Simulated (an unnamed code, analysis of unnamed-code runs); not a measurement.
**Charge state +1 of V_P in AlP (F-43m)**

One charge state (+1) of a vacancy in AlP (F-43m), run in a cell of 64 host atoms with 1 P taken out.

Program: the unnamed code. Level of theory: plane-wave PAW DFT, PBE; relaxation and single points of a defect supercell at fixed charge in a uniform background. Results are calculated unless marked as measured.

## Step 1: The structure

The cell holds 63 atoms: 32 Al and 31 P. Cell: a = 11.014 Å, b = 11.014 Å, c = 11.014 Å, α = 90.0°, β = 90.0°, γ = 90.0°. It derives from AlP (space group F-43m). Nearest the centre at fractional (0.375, 0.375, 0.375): Al11 at 2.38 Å, Al18 at 2.38 Å, Al56 at 2.38 Å, Al33 at 2.38 Å, P13 at 3.89 Å, P14 at 3.89 Å, P5 at 3.89 Å, P6 at 3.89 Å. The cell carries charge +1.

As a file:

```xyz
63
Lattice="11.0145 0.0000 0.0000 0.0000 0.0000 -11.0145 0.0000 11.0145 0.0000" Properties=species:S:1:pos:R:3 pbc="T T T"
Al    0.0000    0.0000    0.0000
Al    0.0000    2.7536   -2.7536
Al    2.7536    2.7536    0.0000
Al    2.7536    0.0000   -2.7536
P     1.3768    4.1304   -1.3768
P     1.3768    1.3768   -4.1304
P     4.1304    1.3768   -1.3768
Al    0.0000    5.5072    0.0000
Al    0.0000    8.2608   -2.7536
Al    2.7536    8.2608    0.0000
Al    2.7536    5.5072   -2.7536
P     1.3768    9.6376   -1.3768
P     1.3768    6.8840   -4.1304
P     4.1304    6.8840   -1.3768
P     4.1304    9.6376   -4.1304
Al    0.0000    0.0000   -5.5072
Al    0.0000    2.7536   -8.2608
Al    2.7536    2.7536   -5.5072
Al    2.7536    0.0000   -8.2608
P     1.3768    4.1304   -6.8840
P     1.3768    1.3768   -9.6376
P     4.1304    1.3768   -6.8840
P     4.1304    4.1304   -9.6376
Al    0.0000    5.5072   -5.5072
Al    0.0000    8.2608   -8.2608
Al    2.7536    8.2608   -5.5072
Al    2.7536    5.5072   -8.2608
P     1.3768    9.6376   -6.8840
P     1.3768    6.8840   -9.6376
P     4.1304    6.8840   -6.8840
P     4.1304    9.6376   -9.6376
Al    5.5072    0.0000    0.0000
Al    5.5072    2.7536   -2.7536
Al    8.2608    2.7536    0.0000
Al    8.2608    0.0000   -2.7536
P     6.8840    4.1304   -1.3768
P     6.8840    1.3768   -4.1304
P     9.6376    1.3768   -1.3768
P     9.6376    4.1304   -4.1304
Al    5.5072    5.5072    0.0000
Al    5.5072    8.2608   -2.7536
Al    8.2608    8.2608    0.0000
Al    8.2608    5.5072   -2.7536
P     6.8840    9.6376   -1.3768
P     6.8840    6.8840   -4.1304
P     9.6376    6.8840   -1.3768
P     9.6376    9.6376   -4.1304
Al    5.5072    0.0000   -5.5072
Al    5.5072    2.7536   -8.2608
Al    8.2608    2.7536   -5.5072
Al    8.2608    0.0000   -8.2608
P     6.8840    4.1304   -6.8840
P     6.8840    1.3768   -9.6376
P     9.6376    1.3768   -6.8840
P     9.6376    4.1304   -9.6376
Al    5.5072    5.5072   -5.5072
Al    5.5072    8.2608   -8.2608
Al    8.2608    8.2608   -5.5072
Al    8.2608    5.5072   -8.2608
P     6.8840    9.6376   -6.8840
P     6.8840    6.8840   -9.6376
P     9.6376    6.8840   -6.8840
P     9.6376    9.6376   -9.6376
```

Known beforehand: the electronic dielectric constant, 8.12, and the static one, 10.38, from a response run on this crystal (DFPT, PBE) at that run's own cell.

The cell's shortest repeat is 11.0 Å.

## Step 2: Relaxation, PBE

Random displacements of about 0.05 Å break the site symmetry at the start, so that the relaxation can reach a distorted minimum if there is one. Forces are taken at the zone centre alone. The cell holds 1 electron fewer than the neutral one, with a uniform background that keeps it neutral on the whole.

File qp1.relax_smeared/input.yaml:

```yaml
crystal:
  lattice:
    - [5.50722538, 0.0, 0.0]
    - [0.0, 0.0, -5.50722538]
    - [0.0, 5.50722538, 0.0]
  atoms:
    - { symbol: Al, position: [0.0, 0.0, 0.0] }
    - { symbol: Al, position: [0.0, 0.5, 0.5] }
    - { symbol: Al, position: [0.5, 0.0, 0.5] }
    - { symbol: Al, position: [0.5, 0.5, 0.0] }
    - { symbol: P, position: [0.25, 0.25, 0.75] }
    - { symbol: P, position: [0.25, 0.75, 0.25] }
    - { symbol: P, position: [0.75, 0.25, 0.25] }
    - { symbol: P, position: [0.75, 0.75, 0.75] }
  supercell: [2, 2, 2]
  defects: [{ vacancy: 7 }]
total_charge: 1
basis:
  ecutwfc: 420
  xc_grid: 2
hamiltonian:
  xc: pbe
kpoints:
  mp_grid: { grid: [1, 1, 1] }
scf:
  occupations: { method: fermi_dirac, width: 0.01 }
  max_iter: 80
output:
  forces: true
  charged_corrections: { epsilon: 8.12, static_epsilon: 10.38 }
relax:
  f_tol: 0.01
  max_steps: 80
  random_displacement: { amplitude: 0.05, seed: 7 }
checkpoint:
  write: "../qp1.relax_smeared.run"
  compress: false
  write_wavefunctions: true
  write_every: 100000
```

Command:

```sh
> dft run input.yaml --threads 4 --pin off --max-ram 7536MiB --backend cpu --events-out ev --progress --plain --runs-dir out
```

Numbers of over 12 decimals in the logs are rounded to 6 here.

Output:

```text
[... repeated set-up lines and file paths are left out, and long positions are rounded to six places ...]
Engine: dft, x86_64-unknown-linux-gnu
Pseudopotentials: kind: paw
Pseudopotential: Al, paw, valence charge 3, recommended cutoff 420 eV (normal), Al.paw
Pseudopotential: P, paw, valence charge 5, recommended cutoff 420 eV (normal), P.paw
Functional definition: PBE
  parameter kappa = 0.804
  parameter beta = 0.066725
  exchange = pbe_x(kappa = kappa, mu = beta*pi^2/3)
  correlation = pbe_c(beta = beta)
Crystal: 63 atoms, lattice volume = 1336.253 Å³
Basis set: ecut = 420 eV, 26001 PW (Γ), exchange–correlation on 150×150×150 points (8 copies of the dense FFT grid, shifted against one another)
Bands: 188, of which v1, the nominal top of the filled ones, is band 125 counted from 1 (124 counted from 0)
Symmetry: 1 space group operations
k-points: 1
Non-local potential: Al, projectors of the file, l = 0: 2, l = 1: 2, l = 2: 1
Non-local potential: P, projectors of the file, l = 0: 2, l = 1: 2, l = 2: 2
PAW form: soft (Blöchl's): semilocal exchange-correlation on the pseudo side does not see the compensation charge
PAW one-centre angular grid: Al, 110 points (default); XC on 64 Gauss nodes
PAW one-centre angular grid: P, 110 points (default); XC on 64 Gauss nodes
Initial density: superposition of atomic densities (neutral atoms scaled as one to the charged cell's electrons: chi_scale 0, normalization atom), corrected by the library's trained network
Initial wavefunctions: pseudopotential atomic-orbital guess
Functional: x = pbe(κ = 0.804, μ = 0.219515), c = pbe(β = 0.066725)
SCF iter   1: F=—  HF=-40665.167483 eV  |F-HF|=—  |Δ(HF+E_count)|=         —  Δρ=2.51e-3  dr2=6.38e-1  ethr=1.77e-3  ⟨swp⟩=8.0  Hψ=1031  notcnv=0  defer=39
preconditioner: auto → Resta (q_TF=auto, 2.063 Å⁻¹)  ε∞=4.7  [insulator: Δε(μ)=1.670 eV  Ē_g=8.324 eV  σ=0.010 eV  W_gap=1.00  n_scr=202 (ndim 8)  ℏωp=16.1 eV  f_vac=0.000  D(μ)=0.00/eV (n_scr^D=0)  ε∞_Penn≈4.7]
SCF iter   2: F=—  HF=-40665.045965 eV  |F-HF|=—  |Δ(HF+E_count)|=   1.22e-1  Δρ=1.27e-3  dr2=1.03e-1  ethr=2.55e-4  ⟨swp⟩=3.0  Hψ=233  notcnv=0  defer=57
SCF iter   3: F=—  HF=-40665.020753 eV  |F-HF|=—  |Δ(HF+E_count)|=   2.52e-2  Δρ=4.66e-4  dr2=7.90e-3  ethr=4.13e-5  ⟨swp⟩=4.0  Hψ=228  notcnv=0  defer=57
SCF iter   4: F=—  HF=-40665.018679 eV  |F-HF|=—  |Δ(HF+E_count)|=   2.07e-3  Δρ=1.19e-4  dr2=6.34e-4  ethr=3.16e-6  ⟨swp⟩=3.0  Hψ=241  notcnv=0  defer=57
SCF iter   5: F=—  HF=-40665.018054 eV  |F-HF|=—  |Δ(HF+E_count)|=   6.25e-4  Δρ=3.87e-5  dr2=3.18e-5  ethr=2.53e-7  ⟨swp⟩=2.0  Hψ=286  notcnv=0  defer=57
SCF iter   6: F=—  HF=-40665.018068 eV  |F-HF|=—  |Δ(HF+E_count)|=   1.34e-5  Δρ=1.06e-5  dr2=3.57e-6  ethr=1.27e-8  ⟨swp⟩=3.0  Hψ=234  notcnv=0  defer=57
SCF iter   7: F=-40665.018068 eV  HF=-40665.018068 eV  |F-HF|=9.41e-8  |Δ(HF+E_count)|=   6.65e-7  Δρ=2.76e-6  dr2=2.81e-7  ethr=1.00e-9  ⟨swp⟩=4.0  Hψ=511  notcnv=0
SCF 1 converged in 7 iterations: F = -40665.018068 eV  dr2 = 2.81e-7
  greatest PAW one-centre occupation: 0.781 electrons in one spin orbital (limit 2), on the P atom at site 54 (counted from 0), in its partial waves of l = 0
relax step   1: F+E_penalty+E_count = -40665.01806812 eV  Δ(F+E_penalty+E_count) = +0.000e0 eV  max|allowed force component| = 9.874e-1 eV/Å  Δτ_max = 0.0000 Å  (7 SCF iters, dr2 threshold 2.50e-6 eV, accepted)
[... the SCF cycles and remarks between the steps are left out from here to the last step ...]
relax step   2: F+E_penalty+E_count = -40665.85034835 eV  Δ(F+E_penalty+E_count) = -8.323e-1 eV  max|allowed force component| = 3.001e-1 eV/Å  Δτ_max = 0.0876 Å  (5 SCF iters, dr2 threshold 6.09e-5 eV, accepted)
relax step   3: F+E_penalty+E_count = -40665.93313366 eV  Δ(F+E_penalty+E_count) = -8.279e-2 eV  max|allowed force component| = 4.060e-2 eV/Å  Δτ_max = 0.0424 Å  (5 SCF iters, dr2 threshold 5.63e-6 eV, accepted)
relax step   4: F+E_penalty+E_count = -40665.93392701 eV  Δ(F+E_penalty+E_count) = -7.934e-4 eV  max|allowed force component| = 1.919e-2 eV/Å  Δτ_max = 0.0352 Å  (6 SCF iters, dr2 threshold 1.03e-7 eV, accepted)
SCF iter   1: F=—  HF=-40665.935058 eV  |F-HF|=—  |Δ(HF+E_count)|=         —  Δρ=1.33e-4  dr2=3.19e-4  ethr=1.39e-6  ⟨swp⟩=6.0  Hψ=535  notcnv=0  defer=57
SCF iter   2: F=—  HF=-40665.935001 eV  |F-HF|=—  |Δ(HF+E_count)|=   5.74e-5  Δρ=7.29e-5  dr2=8.05e-5  ethr=1.28e-7  ⟨swp⟩=2.0  Hψ=280  notcnv=0  defer=57
SCF iter   3: F=—  HF=-40665.934443 eV  |F-HF|=—  |Δ(HF+E_count)|=   5.58e-4  Δρ=1.35e-5  dr2=3.59e-6  ethr=3.22e-8  ⟨swp⟩=3.0  Hψ=241  notcnv=0  defer=57
SCF iter   4: F=—  HF=-40665.934443 eV  |F-HF|=—  |Δ(HF+E_count)|=   4.27e-7  Δρ=3.12e-6  dr2=3.66e-7  ethr=1.44e-9  ⟨swp⟩=3.0  Hψ=226  notcnv=0  defer=57
SCF iter   5: F=-40665.934443 eV  HF=-40665.934443 eV  |F-HF|=3.48e-9  |Δ(HF+E_count)|=   1.63e-8  Δρ=1.05e-6  dr2=3.10e-8  ethr=4.00e-11  ⟨swp⟩=5.0  Hψ=567  notcnv=0
SCF 5 converged in 5 iterations: F = -40665.934443 eV  dr2 = 3.10e-8
relax step   5: F+E_penalty+E_count = -40665.93444346 eV  Δ(F+E_penalty+E_count) = -5.164e-4 eV  max|allowed force component| = 1.904e-3 eV/Å  Δτ_max = 0.0117 Å  (5 SCF iters, accepted)
NSCF: frozen V_eff on 1 k-points
the band table was solved once a step of the walk had ended and its energy, with any forces and stress, was formed, with the checks that follow a solve (1175 applications of the Hamiltonian). They found nothing against the state; [...]
SCF converged after 5 iterations
Free energy (F): -40665.934443 eV
Harris-Foulkes:  -40665.934443 eV  (|F-HF|=3.48e-9)
Internal energy: -40665.934443 eV  (E = F + TS)
E sigma→0 (E₀):  -40665.934443 eV
Fermi energy:    5.481166 eV
--- Per-component energies (eV) ---
  E_band       = 82.934294
  E_kinetic    = 2898.699901
  E_local      = -2794.489925  (includes V_loc(G=0)·N_el)
  E_nonlocal   = 1382.694338
  E_hartree    = 871.427289
  E_xc         = -3167.036388
  E_vxc        = -2794.241162  (∫ρ·V_xc dr)
  E_paw        = -32607.661206  (= ΣΔE_a)
  E_vpaw       = -352.582730  (= ΣTr[D̂ρ^β])
  E_aug_tail   = 0.000027  (compensation charges beyond the density's cutoff)
  E_ewald      = -7249.568481
  E_smearing   = -0.000000  (= −TS)
  E_closure    = -0.000000  (closes the sum)
  E_deformation_potential = 11.618491  (in the stress; not in F)
  Σ components = -40665.934443   (vs F -40665.934443, Δ=0.00e0)
--- Forces (eV/Å), atoms counted from 1 ---
  atom   1  Al     0.00029899     0.00027854    -0.00027561
  atom   2  Al     0.00006520    -0.00035245     0.00028647
  [... 2 atoms left out ...]
  atom   5  P     -0.00026628     0.00019319     0.00014872
  atom   6  P     -0.00020577    -0.00024355    -0.00017471
  [... 4 atoms left out ...]
  atom  11  Al    -0.00137240     0.00105496     0.00155772
  [... 1 atom left out ...]
  atom  13  P     -0.00012544     0.00013858    -0.00004687
  atom  14  P     -0.00015938     0.00028422     0.00013867
  [... 3 atoms left out ...]
  atom  18  Al    -0.00160501    -0.00150152    -0.00094681
  [... 3 atoms left out ...]
  atom  22  P     -0.00011337    -0.00011488    -0.00031041
  [... 7 atoms left out ...]
  atom  30  P      0.00017318     0.00028662    -0.00033528
  [... 2 atoms left out ...]
  atom  33  Al     0.00094507    -0.00095691     0.00081736
  [... 22 atoms left out ...]
  atom  56  Al     0.00190391     0.00148908    -0.00152826
  [... 7 atoms left out ...]
  max |Σ_I F_I| component: 1.02e-6 eV/Å
--- Charged-cell corrections in eV (Makov–Payne, q = +1.000 e, ε = 10.380) ---
  F (periodic)     = -40665.934443  (uncorrected; the corrections below are reported, never added to it)
  E_corr1          = +0.178676  (monopole, q²α_M/2εL)
  F Makov-Payne    = -40665.755767  (F + E_corr1; no measured alignment; for a localised charge, not one spread in a band: unchecked)
  no potential alignment in this run, which stands beside a crystal: run the host's input off dft write-host-input, and read the two finished runs by dft place-levels (neither reads a slab, a wire or a sheet, whose cell leaves a vacuum)
--- Band table (eV) ---
  k-point 0: bands = ["-6.6212", "-5.8105", "-5.8103", "-5.8103", [... 180 left out ...] "10.6139", "10.6140", "10.6959", "10.6959"]
--- Relaxed structure (5 steps of the walk, 5 accepted, 0 SCFs on fresh bases) ---
  F+E_penalty+E_count = -40665.93444346 eV   max|allowed force component| = 1.904e-3 eV/Å
  atoms:
    - { symbol: Al, position: [0.000236, -3.857242579597588e-5, -0.000715] }
    - { symbol: Al, position: [-0.000390, 0.250218, 0.249548] }
    [... 2 atoms left out ...]
    - { symbol: P, position: [0.127084, 0.126809, 0.373466] }
    - { symbol: P, position: [0.127087, 0.374138, 0.126144] }
    [... 4 atoms left out ...]
    - { symbol: Al, position: [0.250718, 0.250456, 0.499125] }
    [... 1 atom left out ...]
    - { symbol: P, position: [0.127069, 0.376100, 0.622758] }
    - { symbol: P, position: [0.376371, 0.126806, 0.622752] }
    [... 3 atoms left out ...]
    - { symbol: Al, position: [0.250724, 0.499800, 0.249788] }
    [... 3 atoms left out ...]
    - { symbol: P, position: [0.376371, 0.623426, 0.126131] }
    [... 7 atoms left out ...]
    - { symbol: P, position: [0.374398, 0.623417, 0.622745] }
    [... 2 atoms left out ...]
    - { symbol: Al, position: [0.500118, 0.250384, 0.249715] }
    [... 22 atoms left out ...]
    - { symbol: Al, position: [0.499991, 0.499740, 0.499068] }
    [... 7 atoms left out ...]
```

Run time: 31 s. Hardware: 4 threads of Intel Xeon Platinum 8488C (Sapphire Rapids), shared host; peak memory 1.1 GiB.

Step by step:

```tsv
step	energy less that of the first step (eV)	largest force component (eV/Å)
1	0.0000	0.9874
2	-0.8323	0.3001
3	-0.9151	0.0406
4	-0.9159	0.0192
5	-0.9164	0.0019
```

The atoms that moved most (Å, from the sites as typed, ahead of the random displacement, the mean shift of all atoms taken out):

```tsv
atom	dx	dy	dz	length
P52	-0.019	-0.011	0.019	0.029
P45	-0.019	-0.019	0.011	0.029
P6	0.019	0.019	0.011	0.029
P30	-0.011	-0.019	0.019	0.029
P5	0.019	-0.011	-0.019	0.029
P14	0.011	-0.019	-0.019	0.028
P22	0.011	0.019	0.019	0.028
P13	0.019	-0.019	-0.011	0.028
```

The largest force component ends at 0.0019 eV/Å, within the tolerance of 0.01 eV/Å. The energy fell by 0.92 eV, counted from the randomly displaced start.

Neighbours of the ideal centre at the end:

```tsv
atom	distance (Å)
Al11	2.372
Al56	2.377
Al18	2.380
Al33	2.385
P13	3.861
P14	3.863
P5	3.864
P30	3.864
P20	3.866
P45	3.866
P6	3.869
P36	3.870
P52	3.872
P7	3.872
P22	3.873
P37	3.875
```

[end of part 1 of 2]

[Logs are printed without paths, hosts, clocks, repeated set-up lines and the standing remarks that a program may print on its own settings, such as how far it seeks lower states.]

[Hosts, paths, dates, database ids (printed as entryN), source tags and the programs' standing remarks are cut or masked in the printed files.]

[A defect's name tells the site on which it was built; relaxed atoms can leave that site.]

[For some hosts the program warned that the k-mesh of the response run may be too coarse for force constants and the static dielectric constant; such warnings are not shown here.]
